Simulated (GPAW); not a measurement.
**Dielectric function and optical constants of Ag**

Aim: the dielectric function of Ag, and the optical constants that follow from it.

Calculated with GPAW 26.7.0; DFT, PBE, plane-wave PAW (GPAW data sets), scalar-relativistic, RPA, optical limit.

**1. The structure**

The structure is cubic, space group Fm-3m (No. 225). Conventional cell: a = 4.085 Å, b = 4.085 Å, c = 4.085 Å, α = 90.00°, β = 90.00°, γ = 90.00°. Nearest to Ag lie 12 Ag at 2.89 Å.

**2. Ground state**

The self-consistent density comes first; it also tells whether there is a gap, which decides the occupations and the need for a Drude term.

This step: DFT, PBE, plane-wave PAW (GPAW data sets), scalar-relativistic, ground state (GPAW 26.7.0).

Contents of gs.py:

```python
from ase import Atoms
from ase.dft.bandgap import bandgap
from gpaw import GPAW, PW, FermiDirac

atoms = Atoms(['Ag'],
              cell=[[0.000000000000, 2.042750000000, 2.042750000000],
                    [2.042750000000, 0.000000000000, 2.042750000000],
                    [2.042750000000, 2.042750000000, 0.000000000000]],
              scaled_positions=[[0.000000000000, 0.000000000000, 0.000000000000]],
              pbc=[True, True, True])
atoms.calc = GPAW(mode=PW(500), xc='PBE', kpts={'size': (9, 9, 9), 'gamma': True},
                  occupations=FermiDirac(0.05), maxiter=150, txt='gs.txt')
print('energy (eV)', atoms.get_potential_energy())
print('Fermi level (eV)', atoms.calc.get_fermi_level())
print('valence electrons', atoms.calc.get_number_of_electrons())
print('gap (eV)', bandgap(atoms.calc, output=None)[0])
print('direct gap (eV)', bandgap(atoms.calc, direct=True, output=None)[0])
atoms.calc.write('gs.gpw')
```

Run with:

```
$ OMP_NUM_THREADS=1 python gs.py
```

Numbers of over 12 decimals in the logs are rounded to 6 here.

Log:

```text
__  _  _
 | _ |_)|_||  |
 |__||  | ||/\| - 26.7.0

Versions:
  Python: 3.12.14
  ASE:    3.29.0
  Numpy:  2.5.5
  Scipy:  1.18.1
  Libxc:  7.0.0

Input parameters:
  mode=PW(ecut=500.0),
  kpts=MonkhorstPack(size=(9, 9, 9), gamma=True),
  maxiter=150,
  occupations=Occupations(name='fermi-dirac', width=0.05, fixmagmom=False),
  xc=XC(name='PBE')

Diagonalizing LCAO Hamiltonian
Converting LCAO to pw mode

       Ag

Atoms  # Å, Bohr magnetons
|   | symbol |        x |        y |        z |    initial magnetic moments |
| 0 |     Ag | 0.000000 | 0.000000 | 0.000000 | ( 0.0000,  0.0000,  0.0000) |

Unit cell  # Å
| periodic |        x |        y |        z |  lengths |    angles |
|      yes | 0.000000 | 2.042750 | 2.042750 | 2.888885 | 60.000000 |
|      yes | 2.042750 | 0.000000 | 2.042750 | 2.888885 | 60.000000 |
|      yes | 2.042750 | 2.042750 | 0.000000 | 2.888885 | 60.000000 |

Number of symmetries: 48
Symmetry operations  # r_c * U_cc + t_c -> r_c
|    | kind |            matrix            |
|  0 |  σ   |  1, 0, 0,  1, 0,-1,  1,-1, 0 |
|  1 |  C2  |  1, 0, 0,  1,-1, 0,  1, 0,-1 |
|  2 |  E   |  1, 0, 0,  0, 1, 0,  0, 0, 1 |
|  3 |  σ   |  1, 0, 0,  0, 0, 1,  0, 1, 0 |
|  4 |  C4  |  1, 0,-1,  1, 0, 0,  1,-1, 0 |
|  5 |  S6  |  1, 0,-1,  1,-1, 0,  1, 0, 0 |
|  6 |  σ   |  1, 0,-1,  0, 1,-1,  0, 0,-1 |
|  7 |  C3  |  1, 0,-1,  0, 0,-1,  0, 1,-1 |
|  8 |  S6  |  1,-1, 0,  1, 0, 0,  1, 0,-1 |
|  9 |  C4  |  1,-1, 0,  1, 0,-1,  1, 0, 0 |
| 10 |  C3  |  1,-1, 0,  0,-1, 1,  0,-1, 0 |
| 11 |  σ   |  1,-1, 0,  0,-1, 0,  0,-1, 1 |
| 12 |  σ   |  0, 1, 0,  1, 0, 0,  0, 0, 1 |
| 13 |  C4  |  0, 1, 0,  0, 1,-1, -1, 1, 0 |
| 14 |  C3  |  0, 1, 0,  0, 0, 1,  1, 0, 0 |
| 15 |  S6  |  0, 1, 0, -1, 1, 0,  0, 1,-1 |
| 16 |  C2  |  0, 1,-1,  1, 0,-1,  0, 0,-1 |
| 17 |  σ   |  0, 1,-1,  0, 1, 0, -1, 1, 0 |
| 18 |  S4  |  0, 1,-1,  0, 0,-1,  1, 0,-1 |
| 19 |  C4  |  0, 1,-1, -1, 1, 0,  0, 1, 0 |
| 20 |  C3  |  0, 0, 1,  1, 0, 0,  0, 1, 0 |
| 21 |  σ   |  0, 0, 1,  0, 1, 0,  1, 0, 0 |
| 22 |  S6  |  0, 0, 1,  0,-1, 1, -1, 0, 1 |
| 23 |  C4  |  0, 0, 1, -1, 0, 1,  0,-1, 1 |
| 24 |  S4  |  0, 0,-1,  1, 0,-1,  0, 1,-1 |
| 25 |  C3  |  0, 0,-1,  0, 1,-1,  1, 0,-1 |
| 26 |  C2  |  0, 0,-1,  0,-1, 0, -1, 0, 0 |
| 27 |  S6  |  0, 0,-1, -1, 0, 0,  0,-1, 0 |
| 28 |  S4  |  0,-1, 1,  1,-1, 0,  0,-1, 0 |
| 29 |  C4  |  0,-1, 1,  0, 0, 1, -1, 0, 1 |
| 30 |  C2  |  0,-1, 1,  0,-1, 0,  1,-1, 0 |
| 31 |  σ   |  0,-1, 1, -1, 0, 1,  0, 0, 1 |
| 32 |  C3  |  0,-1, 0,  1,-1, 0,  0,-1, 1 |
| 33 |  S6  |  0,-1, 0,  0, 0,-1, -1, 0, 0 |
| 34 |  S4  |  0,-1, 0,  0,-1, 1,  1,-1, 0 |
| 35 |  C2  |  0,-1, 0, -1, 0, 0,  0, 0,-1 |
| 36 |  C2  | -1, 1, 0,  0, 1, 0,  0, 1,-1 |
| 37 |  S6  | -1, 1, 0,  0, 1,-1,  0, 1, 0 |
| 38 |  S4  | -1, 1, 0, -1, 0, 1, -1, 0, 0 |
| 39 |  C3  | -1, 1, 0, -1, 0, 0, -1, 0, 1 |
| 40 |  S6  | -1, 0, 1,  0, 0, 1,  0,-1, 1 |
| 41 |  C2  | -1, 0, 1,  0,-1, 1,  0, 0, 1 |
| 42 |  C3  | -1, 0, 1, -1, 1, 0, -1, 0, 0 |
| 43 |  S4  | -1, 0, 1, -1, 0, 0, -1, 1, 0 |
| 44 |  C2  | -1, 0, 0,  0, 0,-1,  0,-1, 0 |
| 45 |  i   | -1, 0, 0,  0,-1, 0,  0, 0,-1 |
| 46 |  σ   | -1, 0, 0, -1, 1, 0, -1, 0, 1 |
| 47 |  C2  | -1, 0, 0, -1, 0, 1, -1, 1, 0 |

BZ-sampling:
  Number of BZ points: 729
  Number of IBZ points: 35

  Monkhorst-Pack size: [9, 9, 9]
  Monkhorst-Pack shift: [0, 0, 0]

K-points  # in reciprocal-cell coordinates
|     |                                coordinates |     weight |
|   0 | (  0.00000000,   0.00000000,   0.00000000) | 0.00137174 |
|   1 | (  0.11111111,   0.11111111,   0.00000000) | 0.00823045 |
|   2 | (  0.11111111,   0.11111111,   0.11111111) | 0.01097394 |
|   3 | (  0.22222222,   0.11111111,   0.11111111) | 0.01646091 |
|   4 | (  0.22222222,   0.22222222,   0.00000000) | 0.00823045 |
|   5 | (  0.22222222,   0.22222222,   0.11111111) | 0.03292181 |
|   6 | (  0.22222222,   0.22222222,   0.22222222) | 0.01097394 |
|   7 | (  0.33333333,   0.22222222,   0.11111111) | 0.03292181 |
|   8 | (  0.33333333,   0.22222222,   0.22222222) | 0.03292181 |
|   9 | (  0.33333333,   0.33333333,  -0.33333333) | 0.01646091 |
| ... |                                            |            |
|  34 | (  0.44444444,   0.44444444,   0.44444444) | 0.01097394 |

Plane wave coefficients: 448
Cutoff: 500.0 eV

Spin-components: 1 (collinear spins)
Bands:           12
Projectors:      6
Spin-degeneracy: 2
Datatype:        complex128

Parallelization:
  kpt:    1
  domain: 1
  band:   1

Density:
  Valence electrons: 17.0
  Components: 1
  Grid points: [15 15 15]
  Charge: 0.0  # |e|

Potential:
  Grid points: [15 15 15]

species:
  Ag:
    name:    Silver
    id:
    Z:       47.0
    valence: 17
    core:    30
    charge:  0.0  # [|e|]
    compensation charges:
      type: gauss
      rc: 0.40  # [Å]
      lmax: 2
    cutoffs:
      filter: 2.35  # [Å]
      core: 2.19  # [Å]
    projectors
    | kind |    occ | energy [eV] | rcut [Å] |
    |   5s |  1.000 |      -4.401 |    1.286 |
    |   4p |  6.000 |     -58.577 |    1.328 |
    |   5p |  0.000 |      -0.738 |    1.328 |
    |   4d | 10.000 |      -7.446 |    1.180 |
    |    s |        |      22.811 |    1.286 |
    |    d |        |      19.766 |    1.180 |

    Using partial waves for Ag as LCAO basis

Reference energy: -144597.826354  # eV

eigensolver:
  PPCG
  Converge bands: occupied
  niter=2

density mixing:
  MSR1-Mixer
  Pratt-step length: 0.05
  Maximum mixing coefficient: 0.75
  Old densities: 10
  SVD Regularization: 0.005
  Good broyden scale: 1.0
  Trust region scale: 1.0
  Backstep threshold: 4.0
  History deletion threshold: 6.0
  Fourier metric: weight=20.0, sigma=0.015

occupation numbers:
  Fermi-Dirac:
    width: 0.0500  # eV

poisson solver:
  ecut: 4000.0  # eV

xc functional:
  name: PBE with 2 nearest neighbor stencil

convergence criteria:
- Maximum [total energy] change in last 3 cyles: 0.0005 eV / valence electron
- Maximum integral of absolute [dens]ity change: 0.0001 electrons / valence electron
- Maximum integral of absolute [eigenst]ate change: 4e-08 eV^2 / valence electron
maximum number of iterations: 150

SCF iterations
|iter     |      energy | eigst |  dens |
|iter:   1||   -3.127043 | -0.48 |       |
|iter:   2||   -3.065101 | -2.97 | -1.31 |
|iter:   3||   -2.877004 | -2.34 | -1.37 |
|iter:   4||   -2.874474 | -3.99 | -2.14 |
|iter:   5||   -2.873708c| -4.16 | -2.40 |
|iter:   6||   -2.873709c| -6.58 | -3.87 |
|iter:   7||   -2.873710c| -7.12 | -4.14c|
|iter:   8||   -2.873710c| -8.39c| -5.36c|

Converged in 8 steps
SCF loop duration: 2.761 s (0.345 s/step)
Energy contributions relative to reference atoms: (reference = -144597.826354)

Energy contributions:
  Kinetic:          -0.604262
  Coulomb:          -0.542506
  Zero:              0.171498
  External:          0.000000
  Xc:               -1.898032
  Entropy:          -0.000815
  Spinorbit:         0.000000
  ----------------------------
  Free energy:      -2.874117
  Extrapolated:     -2.873710

dipole moment: (-12.761480, -12.761480, -12.761480)  # |e|*Ang

Fermi level: 8.573
Eigenvalues  # (at kpt = [0.000, 0.000, 0.000])
| band index |      eig [eV] | occ [0-2] |
|          0 |       -47.118 |     2.000 |
|          1 |       -47.118 |     2.000 |
|          2 |       -47.118 |     2.000 |
|          3 |         0.478 |     2.000 |
|          4 |         3.489 |     2.000 |
|          5 |         3.489 |     2.000 |
|          6 |         3.489 |     2.000 |
|          7 |         4.528 |     2.000 |
|          8 |         4.528 |     2.000 |
|          9 |        24.590 |     0.000 |
|         10 |        28.153 |     0.000 |
|         11 |        28.153 |     0.000 |

No gap
No difference between direct/indirect transitions

--- standard output ---
energy (eV) -2.873710
Fermi level (eV) 8.572684
valence electrons 17.0
gap (eV) 0.0
direct gap (eV) 0.0
```

It took 4.5 s on 1 thread of Arm Neoverse V1, shared host; peak memory 0.14 GiB.

This step gave:

- energy: -2.874 eV
- Fermi energy: 8.573 eV
- electrons: 17

There are states at the Fermi level within the smearing, so the occupations stay smeared and the carriers get a Drude term.

**3. Bands for the response**

The response needs many more empty bands than the density does.

This step: DFT, PBE, plane-wave PAW (GPAW data sets), scalar-relativistic, bands at fixed density (GPAW 26.7.0).

Contents of nscf.py:

```python
from ase.dft.bandgap import bandgap
from gpaw import GPAW, FermiDirac

calc = GPAW('gs.gpw').fixed_density(kpts={'size': (21, 21, 21), 'gamma': True}, nbands=26, convergence={'bands': 20},
                                    occupations=FermiDirac(0.05), txt='nscf.txt')
print('gap (eV)', bandgap(calc, output=None)[0])
print('direct gap (eV)', bandgap(calc, direct=True, output=None)[0])
print('top band over the Fermi level (eV)', min(calc.get_eigenvalues(kpt=k)[19] for k in range(len(calc.get_ibz_k_points()))) - calc.get_fermi_level())
calc.write('full.gpw', mode='all')
```

Run with:

```
$ OMP_NUM_THREADS=1 python nscf.py
```

Log:

```text
Diagonalizing LCAO Hamiltonian
Converting LCAO to pw mode
convergence criteria:
- Maximum integral of absolute [eigenst]ate change: 4e-08 eV^2 / valence electron
maximum number of iterations: 150

SCF iterations
|iter     |      energy | eigst |  dens |
|iter:   1||             | +2.96 |       |
|iter:   2||             | +0.77 |       |
|iter:   3||             | -1.63 |       |
|iter:   4||             | -3.32 |       |
|iter:   5||             | -4.74 |       |
|iter:   6||             | -6.53 |       |
|iter:   7||             | -7.41c|       |
SCF steps: 7
  __  _  _
 | _ |_)|_||  |
 |__||  | ||/\| - 26.7.0

Versions:
  Python: 3.12.14
  ASE:    3.29.0
  Numpy:  2.5.5
  Scipy:  1.18.1
  Libxc:  7.0.0

Input parameters:
  mode=PW(ecut=500.0),
  convergence={'bands': 20},
  gpts=array([15, 15, 15]),
  kpts=MonkhorstPack(size=(21, 21, 21), gamma=True),
  maxiter=150,
  nbands=26,
  occupations=Occupations(name='fermi-dirac', width=0.05, fixmagmom=False),
  parallel={},
  xc=XC(name='PBE')

--- standard output ---
gap (eV) 0.0
direct gap (eV) 0.0
top band over the Fermi level (eV) 30.211914
```

Elapsed: 41 s, on 1 thread; peak memory 0.21 GiB.

**4. Dielectric function, RPA**

Local fields let the induced charge screen the field inside the cell, which as a rule lowers ε, most along directions where the density is uneven.

This step: DFT, PBE, plane-wave PAW (GPAW data sets), scalar-relativistic, RPA, optical limit (GPAW 26.7.0).

Contents of df.py:

```python
from gpaw.response.df import DielectricFunction

df = DielectricFunction('full.gpw', frequencies={'type': 'nonlinear', 'domega0': 0.03, 'omega2': 8},
                        ecut=50,
                        eta=0.15,
                        nbands=20,
                        rate=0.05,
                        txt='df.txt')
for direction in ['x']:
    df.get_dielectric_function(xc='RPA', direction=direction, filename=f'df_{direction}.csv')
```

Run with:

```
$ OMP_NUM_THREADS=1 python df.py
```

Log:

```text
Using integrator: PointIntegrator
NonLinearFrequencyDescriptor(from 0.000 to 98.221 eV, 539 points)
Nonperiodic BCs:  [False False False]
Using integrator: PointIntegrator
NonLinearFrequencyDescriptor(from 0.000 to 98.221 eV, 539 points)
Nonperiodic BCs:  [False False False]
Using integrator: PointIntegrator

Calculating chi0 body with:
    Ground state adapter containing:
    Number of spins: 1
    Number of kpoints: 9261
    Number of irreducible kpoints: 286
    Number of completely occupied states: 8
    Number of partially occupied states: 9

    Linear response parametrization:
    q_c: [0.0, 0.0, 0.0]
    Number of frequency points: 539
    Planewave cutoff: 50.0
    Number of bands: 20
    Number of planewaves: 15
    Broadening (eta): 0.15

Integrating chi0 body.

Symmetries of q_c:
    Direct symmetries (Uq -> q): 48
    Indirect symmetries (TUq -> q): 0
In total 48 allowed symmetries.

286 groups of equivalent kpoints. 96.911781% reduction.

Integral kind: spectral function

Calculating chi0 optical extensions with:
    Ground state adapter containing:
    Number of spins: 1
    Number of kpoints: 9261
    Number of irreducible kpoints: 286
    Number of completely occupied states: 8
    Number of partially occupied states: 9

    Linear response parametrization:
    Number of frequency points: 539
    Planewave cutoff: 50.0
    Number of bands: 20
    Number of planewaves: 15
    Broadening (eta): 0.15
Integrating chi0 head and wings.

Symmetries of q_c:
    Direct symmetries (Uq -> q): 48
    Indirect symmetries (TUq -> q): 0
In total 48 allowed symmetries.

286 groups of equivalent kpoints. 96.911781% reduction.

Integral kind: spectral function wings

Calculating drude chi0 with:
    Number of frequency points:539
    Plasma frequency decay rate: 0.05 eV

    Ground state adapter containing:
    Number of spins: 1
    Number of kpoints: 9261
    Number of irreducible kpoints: 286
    Number of completely occupied states: 8
    Number of partially occupied states: 9

Symmetries of q_c:
    Direct symmetries (Uq -> q): 48
    Indirect symmetries (TUq -> q): 0
In total 48 allowed symmetries.

286 groups of equivalent kpoints. 96.911781% reduction.

Integral kind: intraband
Plasma frequency:
[[9.75-0.j 0.  +0.j 0.  +0.j]
 [0.  +0.j 9.75-0.j 0.  -0.j]
 [0.  +0.j 0.  -0.j 9.75-0.j]]
```

Wall time 11 s (1 thread); peak memory 0.21 GiB.

Read-outs, printed or worked out from the files:

```
main peak of the optical conductivity above 1 eV, first axis : 3.865 eV
```

Some rows of df_x.csv (energy; Re and Im without local fields; Re and Im with them):

```text
0.000000, 38036.690267, -0.000000, 38036.649690, -0.000000
0.460735, -428.108855, 94.983542, -428.149494, 94.983501
0.943989, -101.436596, 11.277393, -101.477440, 11.277305
1.451455, -40.430129, 3.169837, -40.471369, 3.169685
1.984998, -19.218623, 1.337242, -19.260575, 1.336975
2.546682, -9.109188, 0.846399, -9.152624, 0.845738
3.138794, -2.316295, 1.816861, -2.362760, 1.808813
3.763875, -0.284471, 6.103057, -0.299055, 6.111779
4.424758, -2.151982, 4.848351, -2.189359, 4.836863
5.124608, -2.261570, 4.013524, -2.305126, 4.002814
5.866977, -1.473146, 2.628733, -1.527270, 2.619273
6.655862, -0.850246, 1.910493, -0.890136, 1.910215
7.495775, -0.323645, 1.641916, -0.366589, 1.650107
8.391833, 0.001927, 1.700201, -0.049660, 1.713392
9.349861, 0.215610, 1.590250, 0.147003, 1.597701
10.376517, 0.374476, 1.557477, 0.281819, 1.543223
11.479449, 0.628591, 1.463064, 0.529243, 1.412708
12.667487, 0.817226, 1.680885, 0.739429, 1.607388
13.950874, 0.331755, 1.642906, 0.301813, 1.542554
```

Table of Im ε, E ∥ x by photon energy; read off at these points:

```tsv
photon energy (eV)	Im ε, E ∥ x
0.5	74.9
1.0	9.51
1.5	2.88
2.0	1.31
2.5	0.858
3.0	1.19
3.5	3.92
4.0	5.60
4.5	4.82
5.0	4.11
5.5	2.94
6.0	2.65
6.5	1.97
7.0	1.94
7.5	1.65
8.0	1.79
8.5	1.61
9.0	1.78
9.5	1.52
10.0	1.72
10.5	1.49
11.0	1.42
11.5	1.41
12.0	1.37
12.5	1.45
13.0	1.59
13.5	1.62
```

Re ε, E ∥ x against photon energy:

```tsv
photon energy (eV)	Re ε, E ∥ x
0.5	-366
1.0	-90.1
1.5	-37.6
2.0	-18.9
2.5	-9.78
3.0	-3.83
3.5	-0.825
4.0	-2.72
4.5	-2.26
5.0	-2.03
5.5	-2.01
6.0	-1.40
6.5	-1.25
7.0	-0.677
7.5	-0.363
8.0	0
8.5	0.0541
9.0	0.133
9.5	0.213
10.0	0.388
10.5	0.361
11.0	0.257
11.5	0.537
12.0	0.522
12.5	0.737
13.0	0.516
13.5	0.501
```

Refractive index n and extinction k against photon energy:

```tsv
photon energy (eV)	n	k
0.5	1.95	19.2
1.0	0.500	9.50
1.5	0.235	6.14
2.0	0.151	4.35
2.5	0.137	3.13
3.0	0.302	1.98
3.5	1.26	1.55
4.0	1.32	2.12
4.5	1.24	1.95
5.0	1.13	1.82
5.5	0.882	1.67
6.0	0.892	1.48
6.5	0.736	1.34
7.0	0.829	1.17
7.5	0.814	1.01
8.0	0.946	0.946
8.5	0.912	0.882
9.0	0.980	0.910
9.5	0.935	0.813
10.0	1.04	0.829
10.5	0.973	0.765
11.0	0.922	0.770
11.5	1.01	0.698
12.0	0.998	0.688
12.5	1.09	0.667
13.0	1.05	0.761
13.5	1.05	0.772
```

Values under 1 per cm are given as 1. Absorption coefficient, E ∥ x against photon energy:

```tsv
photon energy (eV)	absorption coefficient, E ∥ x (1/cm)
0.492	9.7e5
1.010	9.6e5
1.486	9.3e5
1.985	8.8e5
2.508	7.9e5
3.018	5.9e5
3.510	5.5e5
3.980	8.6e5
4.516	8.9e5
4.981	9.1e5
5.515	9.3e5
6.021	9.0e5
6.494	8.8e5
6.985	8.3e5
7.496	7.7e5
8.026	7.7e5
8.516	7.5e5
9.023	8.3e5
9.483	7.9e5
10.026	8.5e5
10.519	8.1e5
11.029	8.4e5
11.479	8.1e5
12.023	8.3e5
12.504	8.5e5
13.000	1.0e6
13.512	1.1e6
```

The Im ε, E ∥ x by photon energy; read off at these points:

```tsv
photon energy (eV)	without local fields	with local fields
0.5	74.9	74.9
1.0	9.51	9.51
1.5	2.88	2.88
2.0	1.31	1.31
2.5	0.859	0.858
3.0	1.20	1.19
3.5	3.93	3.92
4.0	5.58	5.60
4.5	4.82	4.82
5.0	4.12	4.11
5.5	2.96	2.94
6.0	2.66	2.65
6.5	1.97	1.97
7.0	1.94	1.94
7.5	1.64	1.65
8.0	1.79	1.79
8.5	1.59	1.61
9.0	1.79	1.78
9.5	1.52	1.52
10.0	1.72	1.72
10.5	1.51	1.49
11.0	1.46	1.42
11.5	1.46	1.41
12.0	1.43	1.37
12.5	1.53	1.45
13.0	1.67	1.59
13.5	1.73	1.62
```

At chosen wavelengths:

```tsv
wavelength (nm)	n	k	R (%)	1/α
1550	0.77	11.970	97.9	10 nm
1064	0.37	8.088	97.8	10 nm
532	0.13	3.511	96.1	12 nm
405	0.39	1.819	70.5	18 nm
365	1.14	1.539	34.4	19 nm
248	1.13	1.819	42.4	11 nm
193	0.76	1.401	39.9	11 nm
```

A polished face would reflect 96 % of daylight and look near white (CIE x = 0.317, y = 0.336 under D65).

**5. What came out**

- main peak of the optical conductivity above 1 eV, first axis: 3.86 eV

At this level (PBE, RPA) Ag is a metal; it reflects 96 % at 550 nm. A polished face would reflect 96 % of daylight and look near white (CIE x = 0.317, y = 0.336 under D65). The carriers' damping of 0.05 eV is typed, not computed; it shapes the response at the lowest energies. The sum runs over mesh points, so small or evenly spaced maxima can still be ripples of the mesh. In this version of GPAW the matrix elements of the optical limit are incomplete, which can lower ε − 1 by up to a tenth where first-row anions or d states rule, and shift it by more in d metals. GPAW's carrier term has the form −ωp²/(ω + i·rate)², which damps like twice the rate and fails at low energy, so the curves leave the lowest energies out.

[Machine, clock and banner lines and Python warnings are left out of the logs.]

[Logs are printed without paths, hosts, clocks, repeated set-up lines and the standing remarks that a program may print on its own settings, such as how far it seeks lower states.]

[Hosts, paths, dates, database ids (printed as entryN), source tags and the programs' standing remarks are cut or masked in the printed files.]
